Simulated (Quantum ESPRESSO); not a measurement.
# AlN: the gap against the share of exact exchange, part 3 of 3

How does the gap of AlN depend on the share of exact exchange in a hybrid functional?

Quantum ESPRESSO 7.5; DFT PBE, scalar-relativistic, plane waves, PseudoDojo norm-conserving pseudopotentials, table sr-pbe-0.4.1-standard (the session's first sound run).

So far. Step 7 (Hybrid run, α = 0.2): At α = 0.2 the gap is 5.309 eV, +277 meV from α = 0.15.

The database entry behind the starting cell differs from later determinations by our own check (inner coordinate u about 0.002 short), so it need not match the best structure at ambient conditions.

### 8. Hybrid run, α = 0.25

Level of this step: DFT HSE-type hybrid, scalar-relativistic, plane waves, PseudoDojo norm-conserving pseudopotentials, table sr-pbe-0.4.1-standard (Quantum ESPRESSO).

The geometry of step 7 again, with the exact exchange changed.

Contents of scf.in:

```
&control
   calculation = 'scf'
   prefix = 'x'
   outdir = './tmp'
   pseudo_dir = './pseudo'
   tprnfor = .false.
   tstress = .false.
/
&system
   ibrav = 0
   nat = 4
   ntyp = 2
   ecutwfc = 84.0
   input_dft = 'hse'
   occupations = 'fixed'
   nbnd = 10
   nqx1 = 3
   nqx2 = 3
   nqx3 = 2
   ecutfock = 126
   exx_fraction = 0.25
/
&electrons
   conv_thr = 1.0d-08
   mixing_beta = 0.7
   electron_maxstep = 100
/
ATOMIC_SPECIES
 Al     26.9815  Al.upf
 N      14.0070  N.upf
CELL_PARAMETERS angstrom
     3.113000000    0.000000000    0.000000000
    -1.556500000    2.695937000    0.000000000
     0.000000000    0.000000000    4.981000000
ATOMIC_POSITIONS crystal
 Al     0.333333000   0.666667000   0.000000000
 Al     0.666667000   0.333333000   0.500000000
 N      0.333333000   0.666667000   0.380000000
 N      0.666667000   0.333333000   0.880000000
K_POINTS automatic
 6 6 4 0 0 0
```

Run with:

```sh
> OMP_NUM_THREADS=1 mpirun -n 4 pw.x -nk 4 -in scf.in > scf.out
```

The log of the run:

```text
[banner, memory and clock lines left out]
Program PWSCF v.7.5

     IMPORTANT: XC functional enforced from input :
     Exchange-correlation= HSE
                           (   1   4  12   4   0   0   0)
     EXX-fraction              =        0.25
     Any further DFT definition will be discarded
     Please, verify this is what you really want

     EXX fraction changed:   0.25
     Message from routine setup :
     BEWARE: nonlinear core correction is not consistent with hybrid XC
[...]
estimated scf accuracy    <          2.9E-09 Ry

     convergence has been achieved in   1 iterations

     Using ACE for calculation of exact exchange
     ACE projected onto    10 (nbndproj) and applied to    10 (nbnd) bands

!!   total energy              =     -50.51430008 Ry
     Harris-Foulkes estimate   =     -50.51430008 Ry
     est. exchange err (dexx)  =          1.3E-09 Ry
     - averaged Fock potential =       5.36277831 Ry
     + Fock energy (ACE)       =      -2.68140472 Ry

     EXX self-consistency reached

     XML data file, charge density, pseudopotentials, collected wavefunctions
```

Wall time 36 s (4 MPI ranks of Arm Neoverse V2, shared host); peak memory 0.53 GiB.

At α = 0.25 the gap is 5.589 eV, +280 meV from α = 0.2.

### 9. Hybrid run, α = 0.3

Against step 8, at the same geometry, the exact exchange changes.

scf.in: that of step 8 with these lines changed.

```diff
@@ -20,3 +20,3 @@
    ecutfock = 126
-   exx_fraction = 0.25
+   exx_fraction = 0.3
 /
```

The log of the run:

```text
[banner, memory and clock lines left out]
Program PWSCF v.7.5

     IMPORTANT: XC functional enforced from input :
     Exchange-correlation= HSE
                           (   1   4  12   4   0   0   0)
     EXX-fraction              =        0.25
     Any further DFT definition will be discarded
     Please, verify this is what you really want

     EXX fraction changed:   0.30
     Message from routine setup :
     BEWARE: nonlinear core correction is not consistent with hybrid XC
[...]
estimated scf accuracy    <          2.5E-09 Ry

     convergence has been achieved in   2 iterations

     Using ACE for calculation of exact exchange
     ACE projected onto    10 (nbndproj) and applied to    10 (nbnd) bands

!!   total energy              =     -50.38313899 Ry
     Harris-Foulkes estimate   =     -50.38313899 Ry
     est. exchange err (dexx)  =          5.2E-09 Ry
     - averaged Fock potential =       6.44012221 Ry
     + Fock energy (ACE)       =      -3.22007759 Ry

     EXX self-consistency reached

     XML data file, charge density, pseudopotentials, collected wavefunctions
```

It took 36 s on 4 MPI ranks; peak memory 0.53 GiB.

At α = 0.3 the gap is 5.872 eV, +283 meV from α = 0.25.

### 10. Hybrid run, α = 0.35

The geometry of step 9 again, with the exact exchange changed.

scf.in: that of step 9 with these lines changed.

```diff
@@ -20,3 +20,3 @@
    ecutfock = 126
-   exx_fraction = 0.3
+   exx_fraction = 0.35
 /
```

The log of the run:

```text
[banner, memory and clock lines left out]
Program PWSCF v.7.5

     IMPORTANT: XC functional enforced from input :
     Exchange-correlation= HSE
                           (   1   4  12   4   0   0   0)
     EXX-fraction              =        0.25
     Any further DFT definition will be discarded
     Please, verify this is what you really want

     EXX fraction changed:   0.35
     Message from routine setup :
     BEWARE: nonlinear core correction is not consistent with hybrid XC
[...]
estimated scf accuracy    <          3.0E-09 Ry

     convergence has been achieved in   2 iterations

     Using ACE for calculation of exact exchange
     ACE projected onto    10 (nbndproj) and applied to    10 (nbnd) bands

!!   total energy              =     -50.25241649 Ry
     Harris-Foulkes estimate   =     -50.25241649 Ry
     est. exchange err (dexx)  =          4.2E-10 Ry
     - averaged Fock potential =       7.51900889 Ry
     + Fock energy (ACE)       =      -3.75951407 Ry

     EXX self-consistency reached

     XML data file, charge density, pseudopotentials, collected wavefunctions
```

The job ended after 42 s (4 MPI ranks; peak memory 0.53 GiB).

At α = 0.35 the gap is 6.158 eV, +286 meV from α = 0.3.

### 11. Hybrid run, α = 0.4

Against step 10, at the same geometry, the exact exchange changes.

scf.in: that of step 10 with these lines changed.

```diff
@@ -20,3 +20,3 @@
    ecutfock = 126
-   exx_fraction = 0.35
+   exx_fraction = 0.4
 /
```

The log of the run:

```text
[banner, memory and clock lines left out]
Program PWSCF v.7.5

     IMPORTANT: XC functional enforced from input :
     Exchange-correlation= HSE
                           (   1   4  12   4   0   0   0)
     EXX-fraction              =        0.25
     Any further DFT definition will be discarded
     Please, verify this is what you really want

     EXX fraction changed:   0.40
     Message from routine setup :
     BEWARE: nonlinear core correction is not consistent with hybrid XC
[...]
estimated scf accuracy    <          4.5E-09 Ry

     convergence has been achieved in   1 iterations

     Using ACE for calculation of exact exchange
     ACE projected onto    10 (nbndproj) and applied to    10 (nbnd) bands

!!   total energy              =     -50.12212257 Ry
     Harris-Foulkes estimate   =     -50.12212257 Ry
     est. exchange err (dexx)  =          2.4E-09 Ry
     - averaged Fock potential =       8.59935290 Ry
     + Fock energy (ACE)       =      -4.29970485 Ry

     EXX self-consistency reached

     XML data file, charge density, pseudopotentials, collected wavefunctions
```

The job ended after 42 s (4 MPI ranks; peak memory 0.53 GiB; 2.8 min of CPU time).

At α = 0.4 the gap is 6.447 eV, +289 meV from α = 0.35.

### 12. Hybrid run, α = 0.45

Against step 11, at the same geometry, the exact exchange changes.

scf.in: that of step 11 with these lines changed.

```diff
@@ -20,3 +20,3 @@
    ecutfock = 126
-   exx_fraction = 0.4
+   exx_fraction = 0.45
 /
```

The log of the run:

```text
[banner, memory and clock lines left out]
Program PWSCF v.7.5

     IMPORTANT: XC functional enforced from input :
     Exchange-correlation= HSE
                           (   1   4  12   4   0   0   0)
     EXX-fraction              =        0.25
     Any further DFT definition will be discarded
     Please, verify this is what you really want

     EXX fraction changed:   0.45
     Message from routine setup :
     BEWARE: nonlinear core correction is not consistent with hybrid XC
[...]
estimated scf accuracy    <          8.8E-09 Ry

     convergence has been achieved in   1 iterations

     Using ACE for calculation of exact exchange
     ACE projected onto    10 (nbndproj) and applied to    10 (nbnd) bands

!!   total energy              =     -49.99224759 Ry
     Harris-Foulkes estimate   =     -49.99224759 Ry
     est. exchange err (dexx)  =          6.3E-09 Ry
     - averaged Fock potential =       9.68099763 Ry
     + Fock energy (ACE)       =      -4.84054438 Ry

     EXX self-consistency reached

     XML data file, charge density, pseudopotentials, collected wavefunctions
```

Run time: 43 s. Hardware: 4 MPI ranks; peak memory 0.53 GiB.

At α = 0.45 the gap is 6.738 eV, +291 meV from α = 0.4.

### 13. Outcome

| Quantity | Value |
| --- | --- |
| α = 0.01 | gap 4.274 eV |
| α = 0.05 | gap 4.487 eV |
| α = 0.1 | gap 4.758 eV |
| α = 0.15 | gap 5.032 eV |
| α = 0.2 | gap 5.309 eV |
| α = 0.25 | gap 5.589 eV |
| α = 0.3 | gap 5.872 eV |
| α = 0.35 | gap 6.158 eV |
| α = 0.4 | gap 6.447 eV |
| α = 0.45 | gap 6.738 eV |

What this shows: The gap grows almost linearly with the share α of exact exchange: E_g = 4.20 eV + 5.60 eV · α, with a largest miss of 17 meV. The exchange is screened beyond 1/ω with ω = 0.106 per bohr, so only its short-range part is mixed in. The gap is read on the 6×6×4 mesh, with exchange summed on 3×3×2 points; an extremum off the mesh would lower it, and a coarse exchange sum shifts gap and slope. Total energies of these runs are not comparable with the semilocal one. The pseudopotentials and their core corrections were made with PBE.

[Launcher and loader lines and one remark on files are left out of these logs.]

[Logs are printed without paths, hosts, clocks, repeated set-up lines and the standing remarks that a program may print on its own settings, such as how far it seeks lower states.]

[Hosts, paths, dates, database ids (printed as entryN), source tags and the programs' standing remarks are cut or masked in the printed files.]
